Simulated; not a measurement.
# Calculated records

```
hypothetical SrLaCr4: parallel and opposed starts
1.0
     0.00000    3.66300    3.66300
     3.66300    0.00000    3.66300
     3.66300    3.66300    0.00000
La Sr Cr
1 1 4
Direct
  0.00000 0.00000 0.00000
  0.25000 0.25000 0.25000
  0.62611 0.62611 0.62611
  0.62611 0.62611 0.12166
  0.12166 0.62611 0.62611
  0.62611 0.12166 0.62611
# method: LDA; plane-wave spin-polarised DFT, collinear, default PAW files, self-consistent single point (and 2 further levels or steps)
# program: unnamed code
# settings of one run: cutoff 420 eV, 10×10×10 k-mesh, Fermi-Dirac occupations, smearing width 0.15 eV, start orbitals atoms, PAW set soft 2
# cost: 7 runs, 70 min in all on 4 threads of Arm Neoverse V1, shared host (the runs of this entry)
# notes: The structure was built from a prototype and need not be the compound’s stable phase. Functional: LDA. Moments collapse or turn in other orders of this system. The compound is invented; its stability against other structures was not tested.
# lowest state found: antiferromagnetic (initial antiferro ++−−)
# largest site moment in that state: 0.463 μB
# net moment a cell in that state: 0 μB
# next state: non-magnetic, 0.422 meV a magnetic atom higher
```

[Logs and program files are shortened in this print: banners, set-up blocks, solver, clock and traceback lines can be left out without a mark of their own.]

[Logs are printed without paths, hosts, clocks, repeated set-up lines and the standing remarks that a program may print on its own settings, such as how far it seeks lower states.]

[Hosts, paths, dates, database ids (printed as entryN), source tags and the programs' standing remarks are cut or masked in the printed files.]

[Where a cell is said to come from a database of computed structures, the database is the Materials Project.]
